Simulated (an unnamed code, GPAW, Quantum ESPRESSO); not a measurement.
# Simulated XPS, UPS and emission spectra of CsSnBr3, part 2 of 11

Wanted: projected DOS of CsSnBr3, weighted into photoemission and X-ray emission spectra, at several levels of theory.

unnamed code, Quantum ESPRESSO 7.5 and GPAW 26.7.0; DFT, PBEsol, plane-wave PAW, default files, scalar-relativistic (the session's first sound run).

So far: The structure; Self-consistent run, DOS and bands.

### Step 2. Self-consistent run, DOS and bands (continued)

Shapes are the site's partial DOS without matrix elements, which overweights lines from ligand s bands. Intensity against emission energy less the core level's binding energy, zero at the valence-band maximum; read off at these points; values in % of the unpolarised maximum:

```
emission energy less the core level's binding energy (eV)  Br K-beta valence  Br L3-N1
                                                    -23.0              0.646      1.10
                                                    -22.0              0.729      1.49
                                                    -21.0              0.783      1.92
                                                    -20.0              0.852      2.74
                                                    -19.0              0.954      4.32
                                                    -18.0               1.09      7.80
                                                    -17.0               1.27      17.7
                                                    -16.0               1.50      56.2
                                                    -15.3               1.69      99.5
                                                    -15.0               1.78      91.3
                                                    -14.0               2.12      29.2
                                                    -13.0               2.62      11.1
                                                    -12.0               3.34      5.63
                                                    -11.0               4.48      3.43
                                                    -10.0               6.42      2.42
                                                     -9.0               9.78      2.17
                                                     -8.0               14.1      2.54
                                                     -7.0               18.9      1.90
                                                     -6.0               29.9      1.22
                                                     -5.0               53.2      1.47
                                                     -4.0               84.4      2.06
                                                     -3.2               99.9      1.46
                                                     -3.0               98.9      1.32
                                                     -2.0               66.3      1.07
                                                     -1.0               34.8     0.767
                                                      0.0               18.8     0.423
                                                      1.0               11.3     0.311
```

Shapes are the site's partial DOS without matrix elements, which overweights lines from ligand s bands. Emission peaks, by row:

```
             line  energy (eV)  height (%)
Br K-beta valence       -3.203         100
         Br L3-N1       -15.25         100
```

Valence density in the ac plane at fractional y = 0.500, with atoms of Sn and Br within 0.2 Å of it. It is the smooth field of the valence electrons, not physical close to the nuclei.

Ten steps, logarithmic in the rise over the least value, from '0' (0 e/Å³) to '9' (14 e/Å³), each cell a mean:
```
0000134434421000
0000123444310000
0000012333210000
1000011222100001
2210011222100112
4321113454211234
4432125786422344
2442236998522343
3442236897422344
4432124665311234
3321012332111123
1100001221100011
0000012222100000
0000023443210000
0000134444320000
0000134324421000
```
Columns run along a (5.8 Å), rows up along c (5.8 Å). Atoms in or near the plane, at fractional coordinates: Sn at (0.50, 0.50), Br at (0.00, 0.50), Br at (0.50, 0.00).

ELF in the ac plane at fractional y = 0.500, with atoms of Sn and Br within 0.2 Å of it. It is the smooth field of the valence electrons, not physical close to the nuclei.

Ten even steps from '0' (0.00) to '9' (0.87), each cell a mean:
```
0004899205996200
0001689879974000
2100257888741002
7520023444210146
9862112333211479
9984223333322799
4796333102334895
0397332000334870
0596333001334882
8995233323323799
9973123333212589
8741012333210268
4310135676420014
1001479999862000
0003799537985100
0014898004997200
```
Columns run along a (5.8 Å), rows up along c (5.8 Å). Atoms in or near the plane, at fractional coordinates: Sn at (0.50, 0.50), Br at (0.00, 0.50), Br at (0.50, 0.00).

Electrostatic potential energy in the ac plane at fractional y = 0.500, with atoms of Sn and Br within 0.2 Å of it. With pseudopotentials it is smooth inside the atoms' cores, unlike the true potential.

Values in eV, 16 rows by 16 columns, each cell a mean:
```
  8   8   8   8   7  -1 -36 -67 -69 -58 -16   4   8   8   8   8
  8   8   8   8   7   4 -10 -37 -44 -25  -2   6   8   8   8   8
  8   8   8   8   8   6   3  -2  -4   0   5   7   8   8   8   8
  8   8   8   8   8   7   5   3   3   4   6   7   8   8   8   8
  4   5   7   7   7   5   2  -2  -3   0   3   6   7   7   6   4
-21  -9   2   6   5   1  -8 -13 -13 -12  -4   3   6   5  -2 -16
-63 -45  -9   3   3  -5 -13   1   4  -6 -12   0   4   0 -25 -58
-69 -63 -22   1   2  -9  -7   8   8   4 -13  -3   3  -4 -44 -69
-69 -58 -17   2   2  -8 -10   8   8   1 -13  -2   3  -2 -37 -67
-43 -24  -2   5   4  -2 -13 -10  -7 -13  -8   2   5   3 -10 -36
 -3   1   5   7   6   3  -2  -8  -9  -5   1   5   7   6   4  -1
  7   7   8   8   7   6   4   2   2   3   5   7   8   8   7   7
  8   8   8   8   8   7   5   2   1   3   6   7   8   8   8   8
  8   8   8   8   8   5  -2 -17 -22  -9   2   7   8   8   8   8
  8   8   8   8   7   1 -24 -58 -63 -45  -9   5   8   8   8   8
  8   8   8   8   7  -3 -43 -69 -69 -63 -21   4   8   8   8   8
```
Columns run along a (5.8 Å; values clipped at the 3rd and 97th percentile), rows up along c (5.8 Å). Atoms in or near the plane, at fractional coordinates: Sn at (0.50, 0.50), Br at (0.00, 0.50), Br at (0.50, 0.00).

Recipe: projected DOS times atomic cross section and asymmetry factor (unpolarised light, 60° from the beam), occupied states only, Fermi edge at 300 K, a Lorentzian width of 0.05 eV growing by 0.03 eV per eV of binding energy, and a resolution of 0.35 eV. Curves are cut 10 eV under the photon energy, above any shell that the free atom's threshold puts out of reach, or at the lower edge of the window: 11.2 eV at 21.2 eV, 23.7 eV at 100 eV, 23.7 eV at 1486.7 eV and 23.7 eV at 5414.7 eV. A star in tables and legends marks shells that hold the states left over by the projection (0.3 % of the filled ones), a stand-in for orbitals that the files don't project on. Matrix elements of the solid and inelastic losses aren't modelled, nor non-dipole terms, which matter above 3 keV.

How the area divides among the shells (%):

```
shell  21.2 eV  100 eV  1486.7 eV  5414.7 eV
Cs 5s      0.0     3.5        3.7        8.9
Cs 5p     31.5     6.1        9.9       17.5
Sn 5s      0.0     1.9        1.7        4.1
Sn 4d      0.0    60.8       52.2       26.1
Br 4s      0.0    12.6       10.6       21.6
Br 4p     67.3    14.6       20.9       20.3
```

At this level the gap is 0.42 eV on the path.

### Step 3. With spin–orbit coupling

This step: DFT, PBEsol, plane-wave PAW, default files, with spin-orbit coupling (unnamed code).

Spin–orbit coupling splits and shifts levels of heavy atoms, so the bands are solved again with spinors.

Contents of input.yaml:

```yaml
crystal:
  lattice:
    - [5.83900561, 0.0, 0.0]
    - [0.0, 5.83900561, 0.0]
    - [0.0, 0.0, 5.83900561]
  atoms:
    - { symbol: Cs, position: [0.0, 0.0, 0.0] }
    - { symbol: Sn, position: [0.5, 0.5, 0.5] }
    - { symbol: Br, position: [0.0, 0.5, 0.5] }
    - { symbol: Br, position: [0.5, 0.5, 0.0] }
    - { symbol: Br, position: [0.5, 0.0, 0.5] }
kpoints:
  mp_grid: { grid: [4, 4, 4] }
  band_path:
    path:
      - [[0.0, 0.0, 0.0], [0.0, 0.5, 0.0], [0.5, 0.5, 0.0], [0.0, 0.0, 0.0], [0.5, 0.5, 0.5], [0.0, 0.5, 0.0]]
      - [[0.5, 0.5, 0.5], [0.5, 0.5, 0.0]]
    npoints: 15
scf:
  occupations: { method: fermi_dirac, width: 0.02 }
  n_extra_bands: 28
hamiltonian:
  xc: pbesol
  pseudopotentials: { kind: paw_fr }
output:
  forces: true
  stress: true
  dos:
    projected: true
    de: 0.05
    e_range: [-36, 12]
    nscf_kmesh: { grid: [8, 8, 8] }
    method: { smearing: { sigma: 0.08, scheme: gaussian } }
  fatbands: true
magnetization:
  noncollinear: true
  spin_orbit: true
```

Launch:

```
$ dft run input.yaml --threads 4 --pin off --max-ram 8192MiB --backend cpu --events-out ev --progress --plain --runs-dir out
```

Numbers of over 12 decimals in the logs are rounded to 6 here.

The program printed:

```text
[...]
non-collinear run that drives no moment, with spin-orbit: no starting moment large enough to seed its density (crystal.atoms[].spin), no starting occupations that ask for one, no magnetisation constraint and no magnetic field, so the semilocal B_xc is pinned to zero
Crystal: 5 atoms, lattice volume = 199.075 Å³
Basis set: ecut = 420 eV, 3887 PW (Γ), exchange–correlation on 80×80×80 points (8 copies of the dense FFT grid, shifted against one another)
Bands: 72, of which v1, the nominal top of the filled ones, is band 44 counted from 1 (43 counted from 0)
Symmetry: 48 space group operations + 48 with time reversal
[...]
k-points: 10 of 64
Projection manifold: j_resolved (fully-relativistic pseudo-atomic orbitals)
[...]
SCF iter   1: F=—  HF=-19759.255559 eV  |F-HF|=—  |Δ(HF+E_count)|=         —  Δρ=2.08e-2  dr2=1.99e0  dr2_m=0.00e0 (ungated)  ethr=3.10e-3  |M|=0.00e0 ∫|m|=0.00e0 μB  |m|>n=0.0e0 m-floor=0.0e0 τ_xc=0.0e0  β_m=0.30  ⟨swp⟩=8.9  Hψ=2066  notcnv=0  defer=82
[...]
spin=Noncollinear: Resta preconditioning applied to the charge; magnetization (m_x, m_y, m_z) channels mix plain (no charge-response kernel on spin).
SCF iter   2: F=—  HF=-19758.758702 eV  |F-HF|=—  |Δ(HF+E_count)|=   4.97e-1  Δρ=1.34e-2  dr2=9.60e-1  dr2_m=0.00e0 (ungated)  ethr=3.10e-3  |M|=0.00e0 ∫|m|=0.00e0 μB  |m|>n=0.0e0 m-floor=0.0e0 τ_xc=0.0e0  β_m=0.60  ⟨swp⟩=2.3  Hψ=454  notcnv=0  defer=216
[...]
SCF iter   8: F=-19758.293045 eV  HF=-19758.293045 eV  |F-HF|=5.60e-8  |Δ(HF+E_count)|=   6.65e-7  Δρ=2.55e-6  dr2=2.33e-8  dr2_m=0.00e0 (ungated)  ethr=2.27e-10  |M|=0.00e0 ∫|m|=0.00e0 μB  |m|>n=0.0e0 m-floor=0.0e0 τ_xc=0.0e0  ⟨swp⟩=16.2  Hψ=2670  notcnv=0
SCF 1 converged in 8 iterations: F = -19758.293045 eV  dr2 = 2.33e-8
[...]
NSCF: frozen V_eff on 92 k-points
[...]
SCF converged after 8 iterations
Magnetization: |M| = 0.0000 μB,  M = (+0.0000, +0.0000, +0.0000) μB
Absolute magnetization: 0.0000 μB (∫|m|)
  site 0: m = (+0.0000, +0.0000, +0.0000) μB, |m| = 0.0000 μB  (R = 1.70 Å)
  site 1: m = (+0.0000, +0.0000, +0.0000) μB, |m| = 0.0000 μB  (R = 1.20 Å)
  site 2: m = (+0.0000, +0.0000, +0.0000) μB, |m| = 0.0000 μB  (R = 1.20 Å)
  site 3: m = (+0.0000, +0.0000, +0.0000) μB, |m| = 0.0000 μB  (R = 1.20 Å)
  site 4: m = (+0.0000, +0.0000, +0.0000) μB, |m| = 0.0000 μB  (R = 1.20 Å)
Free energy (F): -19758.293045 eV
[...]
Internal energy: -19758.292463 eV  (E = F + TS)
E sigma→0 (E₀):  -19758.292754 eV
Entropy (-TS):   -0.000581 eV (-0.116 meV/atom)
Fermi energy:    4.463790 eV
[...]
--- Stress (GPa, compression-positive) ---
       -0.646340       0.000000       0.000000
       -0.000000      -0.646340       0.000000
        0.000000      -0.000000      -0.646340
  P = ⅓ Tr σ = -0.6463 GPa (-6.463 kbar)
--- Band table (eV; the first three rows and the last of 10) ---
  k-point 0: bands = [... 40 lower, 1.7310, 1.7310, 1.7310, 1.7310, 6.5456, 6.5456, 7.6385, 7.6385, ... 24 higher]
  k-point 1: bands = [... 40 lower, 1.6474, 1.6474, 1.7692, 1.7692, 7.1258, 7.1258, 7.5426, 7.5426, ... 24 higher]
  k-point 2: bands = [... 40 lower, 1.5750, 1.5750, 2.4556, 2.4556, 5.8209, 5.8209, 8.0124, 8.0124, ... 24 higher]
  k-point 9: bands = [... 40 lower, 2.0418, 2.0418, 4.4329, 4.4329, 4.4947, 4.4947, 4.9873, 4.9873, ... 24 higher]
```

Elapsed: 65 s, on 4 threads of INTEL XEON PLATINUM 8581C at 2.30GHz (Emerald Rapids), shared host; peak memory 1.9 GiB.

This step gave:

| Property | Result |
| --- | --- |
| free energy | -19758.2930 eV |
| energy at zero smearing | -19758.2928 eV |
| smearing term TS | 5.81e-4 eV |
| Fermi energy | 4.464 eV |
| pressure | -0.6463 GPa |
| gap on the k-mesh | 0.06178 eV |
| gap on the path | 0.0618 eV |
| least direct gap on the path | 0.0618 eV |

Electronic bands along the path, in eV, zero at the valence-band maximum; v1 is the highest filled band, c1 the lowest empty one:

```
          point     v4     v3     v2     v1    c1    c2    c3    c4
              Γ  -2.70  -2.70  -2.70  -2.70  2.11  2.11  3.21  3.21
0.47 of the way  -2.78  -2.78  -2.68  -2.68  2.63  2.63  3.25  3.25
              X  -2.86  -2.86  -1.98  -1.98  1.39  1.39  3.58  3.58
0.53 of the way  -2.67  -2.67  -1.68  -1.68  1.12  1.12  2.57  2.57
              M  -2.49  -2.49  -0.97  -0.97  0.74  0.74  1.12  1.12
0.47 of the way  -2.70  -2.70  -2.43  -2.43  2.50  2.50  2.82  2.82
              Γ  -2.70  -2.70  -2.70  -2.70  2.11  2.11  3.21  3.21
0.47 of the way  -2.66  -2.66  -2.52  -2.52  2.55  2.55  2.85  2.85
              R  -2.39  -2.39   0.00   0.00  0.06  0.06  0.55  0.55
0.47 of the way  -2.60  -2.60  -1.48  -1.48  0.85  0.85  2.15  2.15
              X  -2.86  -2.86  -1.98  -1.98  1.39  1.39  3.58  3.58
      jump to R  -2.39  -2.39   0.00   0.00  0.06  0.06  0.55  0.55
0.47 of the way  -2.46  -2.46  -0.78  -0.78  0.46  0.46  0.82  0.82
              M  -2.49  -2.49  -0.97  -0.97  0.74  0.74  1.12  1.12
```

Of the projections kept (Cs s, Cs p, Sn s, Sn p, Br s, Br p, not projected), the largest for each band there; the rest of the weight can lie on other orbitals:

```
point         v4         v3         v2         v1         c1         c2                  c3                  c4
    Γ  Br p 0.99  Br p 0.99  Br p 0.99  Br p 0.99  Cs s 0.80  Cs s 0.80  not projected 1.00  not projected 1.00
    X  Br p 0.99  Br p 0.99  Br p 0.74  Br p 0.74  Sn p 0.80  Sn p 0.80           Cs s 0.72           Cs s 0.72
    M  Br p 0.99  Br p 0.99  Br p 0.65  Br p 0.65  Sn p 0.77  Sn p 0.77           Sn p 0.76           Sn p 0.76
    Γ  Br p 0.99  Br p 0.99  Br p 0.99  Br p 0.99  Cs s 0.80  Cs s 0.80  not projected 1.00  not projected 1.00
    R  Br p 1.00  Br p 1.00  Br p 0.61  Br p 0.61  Sn p 0.87  Sn p 0.87           Sn p 0.85           Sn p 0.85
    X  Br p 0.99  Br p 0.99  Br p 0.74  Br p 0.74  Sn p 0.80  Sn p 0.80           Cs s 0.72           Cs s 0.72
```

Side by side:

```
                         quantity  this run  base run  difference
             gap on the path (eV)    0.0618    0.4167      -0.355
least direct gap on the path (eV)    0.0618    0.4167      -0.355
           gap on the k-mesh (eV)  0.061777   0.41671      -0.355
```

The two runs differ clearly in the gap on the k-mesh: 0.0618 eV against 0.417 eV.

(Continued in part 3 of 11.)

[Logs are printed without paths, hosts, clocks, repeated set-up lines and the standing remarks that a program may print on its own settings, such as how far it seeks lower states.]

[Hosts, paths, dates, database ids (printed as entryN), source tags and the programs' standing remarks are cut or masked in the printed files.]

[Maps of the electrostatic potential energy from the unnamed code leave out the sawtooth potential of an applied field or a dipole correction, so their vacuum need not be flat; work functions include it.]

[Peak lists hold at most the 14 tallest peaks of each spectrum; further lines can be left out.]
